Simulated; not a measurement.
## What goes wrong in a band-gap calculation: In2O3 (R-3c)

How do typical input mistakes show in the output? The test case is In2O3 (R-3c).

Calculated with an electronic-structure code; DFT, LDA, plane waves, PAW.

## 1. Set-up

It takes space group R-3c (No. 167, trigonal). Conventional cell: a = 5.487 Å, b = 5.487 Å, c = 14.510 Å, α = 90.00°, β = 90.00°, γ = 120.00°. In has 6 O at 2.12 to 2.26 Å nearest. Nearest to O lie 4 In at 2.12 to 2.26 Å. Farther neighbours and most contacts between anions are not listed.

The cell and positions come from the Crystallography Open Database and are kept as given unless a step says otherwise. This is not the form that In2O3 usually takes at ambient conditions. The default PAW set here is soft_2. Its files were made with PBE.

## 2. The sound run: LDA bands

Levels along a band path, at the cheap level, show where the edges lie and whether the meshes to come will hold them.

input.yaml reads:

```yaml
crystal:
  lattice:
    - [2.7435, 1.5839604635, 4.8366666667]
    - [-2.7435, 1.5839604635, 4.8366666667]
    - [0.0, -3.167920927, 4.8366666667]
  atoms:
    - { symbol: In, position: [0.35731, 0.35731, 0.35731] }
    - { symbol: In, position: [0.14269, 0.14269, 0.14269] }
    - { symbol: In, position: [0.64269, 0.64269, 0.64269] }
    - { symbol: In, position: [0.85731, 0.85731, 0.85731] }
    - { symbol: O, position: [0.548, 0.952, 0.25] }
    - { symbol: O, position: [0.25, 0.548, 0.952] }
    - { symbol: O, position: [0.952, 0.25, 0.548] }
    - { symbol: O, position: [0.452, 0.048, 0.75] }
    - { symbol: O, position: [0.75, 0.452, 0.048] }
    - { symbol: O, position: [0.048, 0.75, 0.452] }
kpoints:
  mp_grid: { grid: [6, 6, 6] }
  band_path:
    path:
      - [[0.0, 0.0, 0.0], [0.5, 0.5, 0.5], [0.76183349, 0.23816651, 0.5]]
      - [[0.5, -0.23816651, 0.23816651], [0.5, 0.0, 0.0], [0.0, 0.0, 0.0], [0.36908326, -0.36908326, 0.0]]
      - [[0.63091674, 0.0, 0.36908326], [0.5, 0.0, 0.5], [0.0, 0.0, 0.0]]
    npoints: 10
hamiltonian:
  xc: lda
scf:
  occupations: { method: fermi_dirac, width: 0.02 }
  n_extra_bands: 7
output:
  eigenvalues: true
  write_density: true
  write_potential: true
  elf: true
  volumetric_format: npy
```

Started as:

```sh
$ dft run input.yaml --threads 8 --pin off --max-ram 55296MiB --backend cuda --events-out ev --progress --plain --runs-dir out --devices 1 --max-vram 24GiB  # rebuilt from the run's record
```

Numbers of over 12 decimals in the logs are rounded to 6 here.

The program printed:

```text
scf.n_extra_bands = 7 over 44 filled bands (N_el = 88.0): the run solves 51 bands
GPUs: using 1 of 1 available (devices: 1).
Engine: dft, x86_64-unknown-linux-gnu
Pseudopotentials: kind: paw
Pseudopotential: In, paw, valence charge 13, recommended cutoff 420 eV (normal), In.paw
Pseudopotential: O, paw, valence charge 6, recommended cutoff 420 eV (normal), O.paw
Functional definition: SPW92
  exchange = slater_x
  correlation = pw_c
device memory: the entry about to start is reckoned to put 2.9 GiB on a device that reports 78.6 GiB free (of which the cap on the GPU budget leaves the run 24.0 GiB)
GPU FFT provider: cuFFT
GPU libraries: cuBLAS 13.8.2, cuFFT 12.4.0, cuSOLVER 12.3.4
Crystal: 10 atoms, lattice volume = 126.109 Å³
Basis set: ecut = 420 eV, 2453 PW (Γ)
Bands: 51, of which v1, the nominal top of the filled ones, is band 44 counted from 1 (43 counted from 0)
Symmetry: 12 space group operations
Space group: R-3c (ITA 167), of the structure as read, at distance tolerance 5.0e-5 Å
k-points: 32 of 216
Non-local potential: In, projectors of the file, l = 0: 2, l = 1: 2, l = 2: 2, l = 3: 2
Non-local potential: O, projectors of the file, l = 0: 2, l = 1: 2, l = 2: 1
PAW form: soft (Blöchl's): semilocal exchange-correlation on the pseudo side does not see the compensation charge
PAW frozen core: In, regenerated for the run's functional, and the local potential with it (the file was generated under x = pbe(κ = 0.804, μ = 0.219515), c = pbe(β = 0.066725))
PAW frozen core: O, regenerated for the run's functional, and the local potential with it (the file was generated under x = pbe(κ = 0.804, μ = 0.219515), c = pbe(β = 0.066725))
PAW one-centre angular grid: In, 590 points (default); XC on 64 Gauss nodes
PAW one-centre angular grid: O, 110 points (default); XC on 64 Gauss nodes
Initial density: superposition of atomic densities (neutral atoms: chi_scale 0, normalization atom), corrected by the library's trained network
Initial wavefunctions: pseudopotential atomic-orbital guess
GPU buffer pool allocated for 64000 grid points (all kernels)
GPU transforms: local potential and band sums: pruned to the plane-wave sphere, on 40×40×40
Functional: x = slater, c = lda
SCF iter   1: F=—  HF=-25161.461369 eV  |F-HF|=—  |Δ(HF+E_count)|=         —  Δρ=1.99e-2  dr2=4.22e-1  ethr=1.77e-3  ⟨swp⟩=7.3  Hψ=6122  notcnv=0
preconditioner: auto → Resta (q_TF=auto, 2.569 Å⁻¹)  ε∞=5.2  [insulator: Δε(μ)=0.990 eV  Ē_g=15.058 eV  σ=0.020 eV  W_gap=1.00  n_scr=32 (ndim 8)  ℏωp=31.0 eV  f_vac=0.019  D(μ)=0.00/eV (n_scr^D=0)  ε∞_Penn≈5.2]
SCF iter   2: F=—  HF=-25161.344524 eV  |F-HF|=—  |Δ(HF+E_count)|=   1.17e-1  Δρ=5.36e-3  dr2=1.60e-2  ethr=4.79e-4  ⟨swp⟩=2.1  Hψ=2552  notcnv=0  defer=32
SCF iter   3: F=—  HF=-25161.339113 eV  |F-HF|=—  |Δ(HF+E_count)|=   5.41e-3  Δρ=2.18e-3  dr2=3.83e-3  ethr=1.82e-5  ⟨swp⟩=2.3  Hψ=3010  notcnv=0  defer=32
SCF iter   4: F=—  HF=-25161.337995 eV  |F-HF|=—  |Δ(HF+E_count)|=   1.12e-3  Δρ=4.53e-4  dr2=1.88e-4  ethr=4.35e-6  ⟨swp⟩=2.1  Hψ=2890  notcnv=0  defer=32
SCF iter   5: F=—  HF=-25161.337668 eV  |F-HF|=—  |Δ(HF+E_count)|=   3.27e-4  Δρ=8.08e-5  dr2=8.23e-6  ethr=2.13e-7  ⟨swp⟩=1.9  Hψ=2418  notcnv=0  defer=32
SCF iter   6: F=—  HF=-25161.337886 eV  |F-HF|=—  |Δ(HF+E_count)|=   2.18e-4  Δρ=1.86e-5  dr2=4.85e-7  ethr=9.35e-9  ⟨swp⟩=2.8  Hψ=2986  notcnv=0  defer=32
SCF iter   7: F=-25161.337886 eV  HF=-25161.337886 eV  |F-HF|=8.45e-9  |Δ(HF+E_count)|=   4.13e-8  Δρ=3.82e-6  dr2=2.02e-8  ethr=1.14e-10  ⟨swp⟩=9.6  Hψ=4937  notcnv=0
SCF 1 converged in 7 iterations: F = -25161.337886 eV  dr2 = 2.02e-8
[...]
device memory: the entry about to start is reckoned to put 6.6 GiB on a device that reports 78.6 GiB free (of which the cap on the GPU budget leaves the run 24.0 GiB)
NSCF: frozen V_eff on 73 k-points, pencils in batches of 32, up to order 228
SCF converged after 7 iterations
Free energy (F): -25161.337886 eV
Harris-Foulkes:  -25161.337886 eV  (|F-HF|=8.45e-9)
Internal energy: -25161.337886 eV  (E = F + TS)
E sigma→0 (E₀):  -25161.337886 eV
Fermi energy:    9.206286 eV
--- Per-component energies (eV) ---
  E_band       = 10.452158
  E_kinetic    = 2029.144242
  E_local      = -5865.967648  (includes V_loc(G=0)·N_el)
  E_nonlocal   = 1796.941369
  E_hartree    = 2238.385967
  E_xc         = -1282.306273
  E_vxc        = -956.611167  (∫ρ·V_xc dr)
  E_paw        = -16968.160639  (= ΣΔE_a)
  E_vpaw       = -1469.836880  (= ΣTr[D̂ρ^β])
  E_aug_tail   = 0.014790  (compensation charges beyond the density's cutoff)
  E_ewald      = -7111.109369
  E_core_change = 1.719675  (= ΣΔE_core)
  E_smearing   = -0.000000  (= −TS)
  E_closure    = -0.000000  (closes the sum)
  Σ components = -25161.337886   (vs F -25161.337886, Δ=0.00e0)
--- Band table (eV; the first three rows and the last of 32) ---
  k-point 0: bands = [... 40 lower, 8.3111, 8.3111, 8.5426, 8.5426, 9.7668, 13.9975, 14.6635, 15.7473, ... 3 higher]
  k-point 1: bands = [... 40 lower, 8.3161, 8.3810, 8.3840, 8.5328, 10.6584, 14.3118, 14.5266, 15.4689, ... 3 higher]
  k-point 2: bands = [... 40 lower, 7.9626, 8.0462, 8.4486, 8.5894, 12.0789, 14.3026, 14.4762, 14.7629, ... 3 higher]
  k-point 31: bands = [... 40 lower, 8.3939, 8.3939, 8.3939, 8.3939, 12.8987, 12.8987, 15.5981, 15.5981, ... 3 higher]
```

It took 2 s on 1 × NVIDIA H100 80GB HBM3 with 8 threads of AMD EPYC 7R13 (Zen 3), shared host; peak memory 0.98 GiB.

In the SCF lines HF is the Harris–Foulkes energy and dr2 the Hartree energy of the density residual, in eV; the loop may stop once dr2 is under the threshold and the program's other checks hold. Hψ counts applications of the Hamiltonian.

Numbers from this step:

| Property | Result |
| --- | --- |
| filled bands | 44 |
| gap | 1.176 eV |
| valence top at | k = (0.300, 0.000, 0.000) |
| conduction bottom at | Γ |
| least direct gap | 1.224 eV |

The gap is indirect, with the least direct gap 0.05 eV higher.

## 3. Faulty input 1

input.yaml reads:

```yaml
crystal:
  lattice:
    - [5.1844635554, 2.9932514292, 9.1399752371]
    - [-5.1844635554, 2.9932514292, 9.1399752371]
    - [0.0, -5.9865028585, 9.1399752371]
  atoms:
    - { symbol: In, position: [0.35731, 0.35731, 0.35731] }
    - { symbol: In, position: [0.14269, 0.14269, 0.14269] }
    - { symbol: In, position: [0.64269, 0.64269, 0.64269] }
    - { symbol: In, position: [0.85731, 0.85731, 0.85731] }
    - { symbol: O, position: [0.548, 0.952, 0.25] }
    - { symbol: O, position: [0.25, 0.548, 0.952] }
    - { symbol: O, position: [0.952, 0.25, 0.548] }
    - { symbol: O, position: [0.452, 0.048, 0.75] }
    - { symbol: O, position: [0.75, 0.452, 0.048] }
    - { symbol: O, position: [0.048, 0.75, 0.452] }
kpoints:
  mp_grid: { grid: [2, 2, 2] }
hamiltonian:
  xc: lda
scf:
  occupations: { method: fermi_dirac, width: 0.1 }
  n_extra_bands: 7
  max_iter: 50
output:
  eigenvalues: true
```

The program printed:

```text
[...]
GPUs: using 1 of 1 available (devices: 1).
[...]
GPU FFT provider: cuFFT
GPU libraries: cuBLAS 13.8.2, cuFFT 12.4.0, cuSOLVER 12.3.4
Crystal: 10 atoms, lattice volume = 851.027 Å³
Basis set: ecut = 420 eV, 16633 PW (Γ)
Bands: 51, of which v1, the nominal top of the filled ones, is band 44 counted from 1 (43 counted from 0)
Symmetry: 12 space group operations
[...]
k-points: 4 of 8
[...]
GPU buffer pool allocated for 421875 grid points (all kernels)
[...]
SCF iter   1: F=—  HF=-25118.114154 eV  |F-HF|=—  |Δ(HF+E_count)|=         —  Δρ=3.77e-3  dr2=1.17e-1  ethr=1.77e-3  ⟨swp⟩=6.0  Hψ=710  notcnv=0
[...]
SCF iter  12: F=-25118.156000 eV  HF=-25118.156000 eV  |F-HF|=1.69e-8  |Δ(HF+E_count)|=   3.35e-7  Δρ=3.72e-6  dr2=3.71e-8  ethr=1.14e-10  ⟨swp⟩=8.5  Hψ=569  notcnv=0
SCF 1 converged in 12 iterations: F = -25118.156000 eV  dr2 = 3.71e-8
[...]
SCF converged after 12 iterations
Free energy (F): -25118.156000 eV
[...]
Internal energy: -25116.308634 eV  (E = F + TS)
E sigma→0 (E₀):  -25117.232317 eV
Entropy (-TS):   -1.847365 eV (-184.737 meV/atom)
Fermi energy:    -3.421495 eV
[...]
--- Band table (eV) ---
  k-point 0: bands = [... 40 lower, -3.5241, -3.5180, -3.5180, -3.5113, -3.5113, -3.5066, -3.4855, -3.4801, ... 3 higher]
  k-point 1: bands = [... 40 lower, -3.5300, -3.5300, -3.5160, -3.5160, -3.5069, -3.5069, -3.4985, -3.4985, ... 3 higher]
  k-point 2: bands = [... 40 lower, -3.5289, -3.5247, -3.5224, -3.5159, -3.5144, -3.5024, -3.4963, -3.4948, ... 3 higher]
  k-point 3: bands = [... 40 lower, -3.5205, -3.5205, -3.5178, -3.5178, -3.5178, -3.5178, -3.4902, -3.4902, ... 3 higher]
```

Elapsed: 1.4 s, on 1 × NVIDIA H100 80GB HBM3 with 8 threads; peak memory 1 GiB.

It printed:

- Fermi energy: -3.421 eV
- gap: -0.006582 eV
- least direct gap: 1.73e-10 eV

**Question.** What is wrong here?

The run ended normally, though the input holds a fault or crude settings.

The fault: lattice typed in bohr. The numbers were read as ångström, so the cell is 1.89 times too long in every direction and the atoms are nearly free. The gap by band count reads -0.01 eV (the bands overlap) against 1.18 eV.

## 4. Faulty input 2

input.yaml, as its differences from that of step 3:

```diff
@@ -2,5 +2,5 @@
   lattice:
-    - [5.1844635554, 2.9932514292, 9.1399752371]
-    - [-5.1844635554, 2.9932514292, 9.1399752371]
-    - [0.0, -5.9865028585, 9.1399752371]
+    - [2.7435, 1.5839604635, 4.8366666667]
+    - [-2.7435, 1.5839604635, 4.8366666667]
+    - [0.0, -3.167920927, 4.8366666667]
   atoms:
@@ -17,3 +17,15 @@
 kpoints:
-  mp_grid: { grid: [2, 2, 2] }
+  mp_grid: { grid: [6, 6, 6] }
+  band_path:
+    path:
+      - [0.0, 0.0, 0.0]
+      - [0.5, 0.5, 0.5]
+      - [0.76183349, 0.23816651, 0.5]
+      - [0.5, -0.23816651, 0.23816651]
+      - [0.5, 0.0, 0.0]
+      - [0.36908326, -0.36908326, 0.0]
+      - [0.63091674, 0.0, 0.36908326]
+      - [0.5, 0.0, 0.5]
+      - [0.3, 0.0, 0.0]
+    npoints: 1
 hamiltonian:
@@ -21,6 +33,7 @@
 scf:
-  occupations: { method: fermi_dirac, width: 0.1 }
+  occupations: { method: fermi_dirac, width: 0.05 }
   n_extra_bands: 7
-  max_iter: 50
+  max_iter: 60
 output:
   eigenvalues: true
+total_charge: -1
```

The program printed:

```text
[...]
GPUs: using 1 of 1 available (devices: 1).
[...]
GPU FFT provider: cuFFT
GPU libraries: cuBLAS 13.8.2, cuFFT 12.4.0, cuSOLVER 12.3.4
Crystal: 10 atoms, lattice volume = 126.109 Å³
Basis set: ecut = 420 eV, 2453 PW (Γ)
Bands: 52, of which v1, the nominal top of the filled ones, is band 45 counted from 1 (44 counted from 0)
Symmetry: 12 space group operations
[...]
k-points: 32 of 216
[...]
GPU buffer pool allocated for 64000 grid points (all kernels)
[...]
SCF iter   1: F=—  HF=-25150.089231 eV  |F-HF|=—  |Δ(HF+E_count)|=         —  Δρ=4.60e-2  dr2=2.09e0  ethr=1.77e-3  ⟨swp⟩=6.9  Hψ=6236  notcnv=0
[...]
SCF iter   7: F=-25149.276124 eV  HF=-25149.276124 eV  |F-HF|=1.24e-8  |Δ(HF+E_count)|=   8.21e-7  Δρ=8.77e-6  dr2=6.61e-8  ethr=1.12e-10  ⟨swp⟩=3.8  Hψ=6683  notcnv=0
SCF 1 converged in 7 iterations: F = -25149.276124 eV  dr2 = 6.61e-8
[...]
concurrent solve slots: 5 of 8 are kept, ahead of what memory takes: no pass of the eigensolver takes more rounds on 5
[...]
NSCF: frozen V_eff on 9 k-points
SCF converged after 7 iterations
Free energy (F): -25149.276124 eV
[...]
Internal energy: -25149.265042 eV  (E = F + TS)
E sigma→0 (E₀):  -25149.270583 eV
Entropy (-TS):   -0.011081 eV (-1.108 meV/atom)
Fermi energy:    12.894780 eV
[...]
--- Band table (eV; the first three rows and the last of 32) ---
  k-point 0: bands = [... 41 lower, 8.3928, 8.6347, 8.6347, 9.7253, 13.9304, 14.6788, 15.7371, 17.5728, ... 3 higher]
  k-point 1: bands = [... 41 lower, 8.4606, 8.4725, 8.6145, 10.6522, 14.2678, 14.5356, 15.4550, 16.5574, ... 3 higher]
  k-point 2: bands = [... 41 lower, 8.1214, 8.5300, 8.6729, 12.0888, 14.2962, 14.4846, 14.7463, 16.1771, ... 3 higher]
  k-point 31: bands = [... 41 lower, 8.4767, 8.4767, 8.4767, 12.8958, 12.8958, 15.6293, 15.6293, 16.5590, ... 3 higher]
```

Elapsed: 1.8 s, on 1 × NVIDIA H100 80GB HBM3 with 8 threads; peak memory 0.96 GiB.

It printed:

| Property | Result |
| --- | --- |
| Fermi energy | 12.89 eV |

Question: What is wrong here?

The run ended normally, though the input holds a fault or crude settings.

The fault: a charged cell. The added or removed charge fills or empties states, and the cell is no longer the neutral crystal; it is another system.

## 5. Faulty input 3

input.yaml, the sections that differ from step 4:

```yaml
kpoints:
  mp_grid: { grid: [3, 3, 3] }
scf:
  occupations: { method: fermi_dirac, width: 0.02 }
  n_extra_bands: 7
output:
  eigenvalues: true
  write_density: true
  write_potential: true
  elf: true
  volumetric_format: npy
# crystal, hamiltonian: as in step 4
# total_charge: removed
```

The program printed:

```text
[...]
GPUs: using 1 of 1 available (devices: 1).
[...]
GPU FFT provider: cuFFT
GPU libraries: cuBLAS 13.8.2, cuFFT 12.4.0, cuSOLVER 12.3.4
Crystal: 10 atoms, lattice volume = 126.109 Å³
Basis set: ecut = 420 eV, 2453 PW (Γ)
Bands: 51, of which v1, the nominal top of the filled ones, is band 44 counted from 1 (43 counted from 0)
Symmetry: 12 space group operations
[...]
k-points: 6 of 27
[...]
GPU buffer pool allocated for 64000 grid points (all kernels)
[...]
SCF iter   1: F=—  HF=-25161.444760 eV  |F-HF|=—  |Δ(HF+E_count)|=         —  Δρ=1.97e-2  dr2=4.12e-1  ethr=1.77e-3  ⟨swp⟩=7.0  Hψ=1132  notcnv=0
[...]
SCF iter   7: F=-25161.323612 eV  HF=-25161.323612 eV  |F-HF|=3.17e-10  |Δ(HF+E_count)|=   4.13e-9  Δρ=2.57e-6  dr2=9.58e-9  ethr=1.14e-10  ⟨swp⟩=9.2  Hψ=807  notcnv=0
SCF 1 converged in 7 iterations: F = -25161.323612 eV  dr2 = 9.58e-9
[...]
SCF converged after 7 iterations
Free energy (F): -25161.323612 eV
[...]
Internal energy: -25161.323612 eV  (E = F + TS)
E sigma→0 (E₀):  -25161.323612 eV
Fermi energy:    9.198767 eV
[...]
--- Band table (eV; the first three rows and the last of 6) ---
  k-point 0: bands = [... 40 lower, 8.3142, 8.3142, 8.5456, 8.5456, 9.7676, 13.9979, 14.6645, 15.7486, ... 3 higher]
  k-point 1: bands = [... 40 lower, 7.9656, 8.0492, 8.4516, 8.5925, 12.0806, 14.3034, 14.4774, 14.7641, ... 3 higher]
  k-point 2: bands = [... 40 lower, 8.0692, 8.1232, 8.3068, 8.5250, 12.4791, 14.4033, 14.7240, 15.2182, ... 3 higher]
  k-point 5: bands = [... 40 lower, 8.0932, 8.1544, 8.2980, 8.4645, 13.5779, 14.0097, 14.5784, 15.0658, ... 3 higher]
```

Elapsed: 1.4 s, on 1 × NVIDIA H100 80GB HBM3 with 8 threads; peak memory 0.97 GiB; 2.2 s of CPU time.

It printed:

```
Fermi energy     : 9.199 eV
gap              : 1.175 eV
least direct gap : 1.222 eV
```

Question: What is the fault?

The run ended normally, though the input holds a fault or crude settings.

The fault: gap read off a coarse mesh, no band path. The gap is then the least over a few points, which may miss the edges; the density is rough too. The gap by band count reads 1.18 eV against 1.18 eV.

## 6. Faulty input 4

input.yaml, as its differences from that of step 5:

```diff
@@ -17,3 +17,15 @@
 kpoints:
-  mp_grid: { grid: [3, 3, 3] }
+  mp_grid: { grid: [6, 6, 6] }
+  band_path:
+    path:
+      - [0.0, 0.0, 0.0]
+      - [0.5, 0.5, 0.5]
+      - [0.76183349, 0.23816651, 0.5]
+      - [0.5, -0.23816651, 0.23816651]
+      - [0.5, 0.0, 0.0]
+      - [0.36908326, -0.36908326, 0.0]
+      - [0.63091674, 0.0, 0.36908326]
+      - [0.5, 0.0, 0.5]
+      - [0.3, 0.0, 0.0]
+    npoints: 1
 hamiltonian:
@@ -23,2 +35,3 @@
   n_extra_bands: 7
+  max_iter: 60
 output:
@@ -29 +42,3 @@
   volumetric_format: npy
+basis:
+  ecutwfc: 80
```

The program printed:

```text
Warning: basis.ecutwfc = 80 eV is below the records' recommended 420 eV, and the density's cutoff is lower with it unless basis.ecutrho_ratio is high enough to keep the records' density cutoff: compare with a run at a higher cutoff
[...]
GPUs: using 1 of 1 available (devices: 1).
[...]
GPU FFT provider: cuFFT
GPU libraries: cuBLAS 13.8.2, cuFFT 12.4.0, cuSOLVER 12.3.4
Crystal: 10 atoms, lattice volume = 126.109 Å³
Basis set: ecut = 80 eV, 199 PW (Γ)
Bands: 51, of which v1, the nominal top of the filled ones, is band 44 counted from 1 (43 counted from 0)
Symmetry: 12 space group operations
[...]
k-points: 32 of 216
[...]
GPU buffer pool allocated for 5832 grid points (all kernels)
[...]
SCF iter   1: F=—  HF=-24123.210970 eV  |F-HF|=—  |Δ(HF+E_count)|=         —  Δρ=1.19e0  dr2=1.45e3  ethr=1.77e-3  ⟨swp⟩=6.7  Hψ=11198  notcnv=0
[...]
SCF iter   9: F=-23259.310626 eV  HF=-23259.310626 eV  |F-HF|=1.76e-9  |Δ(HF+E_count)|=   3.61e-6  Δρ=1.16e-6  dr2=2.56e-9  ethr=1.14e-10  ⟨swp⟩=6.6  Hψ=5679  notcnv=0
SCF 1 converged in 9 iterations: F = -23259.310626 eV  dr2 = 2.56e-9
[...]
SCF converged after 9 iterations
Free energy (F): -23259.310626 eV
[...]
Internal energy: -23259.303858 eV  (E = F + TS)
E sigma→0 (E₀):  -23259.307242 eV
Entropy (-TS):   -0.006768 eV (-0.677 meV/atom)
Fermi energy:    15.126938 eV
[...]
--- Band table (eV; the first three rows and the last of 32) ---
  k-point 0: bands = [... 40 lower, 14.3473, 14.3473, 14.7549, 15.7746, 15.7746, 16.8895, 16.8895, 17.2478, ... 3 higher]
  k-point 1: bands = [... 40 lower, 14.4717, 14.8854, 15.2314, 15.2393, 16.1396, 16.2681, 16.9652, 17.3295, ... 3 higher]
  k-point 2: bands = [... 40 lower, 14.2631, 14.5210, 14.6651, 15.3001, 15.4490, 15.7566, 16.6150, 16.6659, ... 3 higher]
  k-point 31: bands = [... 40 lower, 13.3950, 13.3950, 14.7874, 14.7874, 16.4550, 16.4550, 16.4550, 16.4550, ... 3 higher]
```

It took 1.7 s on 1 × NVIDIA H100 80GB HBM3 with 8 threads; peak memory 0.96 GiB.

It printed:

| Item | Value |
| --- | --- |
| Fermi energy | 15.13 eV |
| gap | -2.227 eV |
| least direct gap | 0 eV |

**Question.** What is wrong here?

The run ended normally, though the input holds a fault or crude settings.

The fault: cutoff far too low. The basis can't hold the pseudo-orbitals, so levels and energy are far off. The gap by band count reads -2.23 eV (the bands overlap) against 1.18 eV.

## 7. Results

- sound run: gap 1.18 eV
- lattice typed in bohr: converged, gap -0.01 eV
- a charged cell: converged
- gap read off a coarse mesh, no band path: converged, gap 1.18 eV
- cutoff far too low: converged, gap -2.23 eV

3 of the 4 faulty inputs ran to the end and printed a gap: a normal exit is no proof of a sound input, and warnings, forces and pressure in the log are worth a look. One did no harm to the gap here: gap read off a coarse mesh, no band path.

[Paths, hosts, dates, memory and timing lines, banners, echoed tables and standing remarks are left out of the program output.]

[Logs are printed without paths, hosts, clocks, repeated set-up lines and the standing remarks that a program may print on its own settings, such as how far it seeks lower states.]

[Runs of the session that timed out or met a known fault of the program may be left out.]

[Cells called generated may have been cut or substituted from an entry of the Crystallography Open Database or the Materials Project.]

[Hosts, paths, dates, database ids (printed as entryN), source tags and the programs' standing remarks are cut or masked in the printed files.]
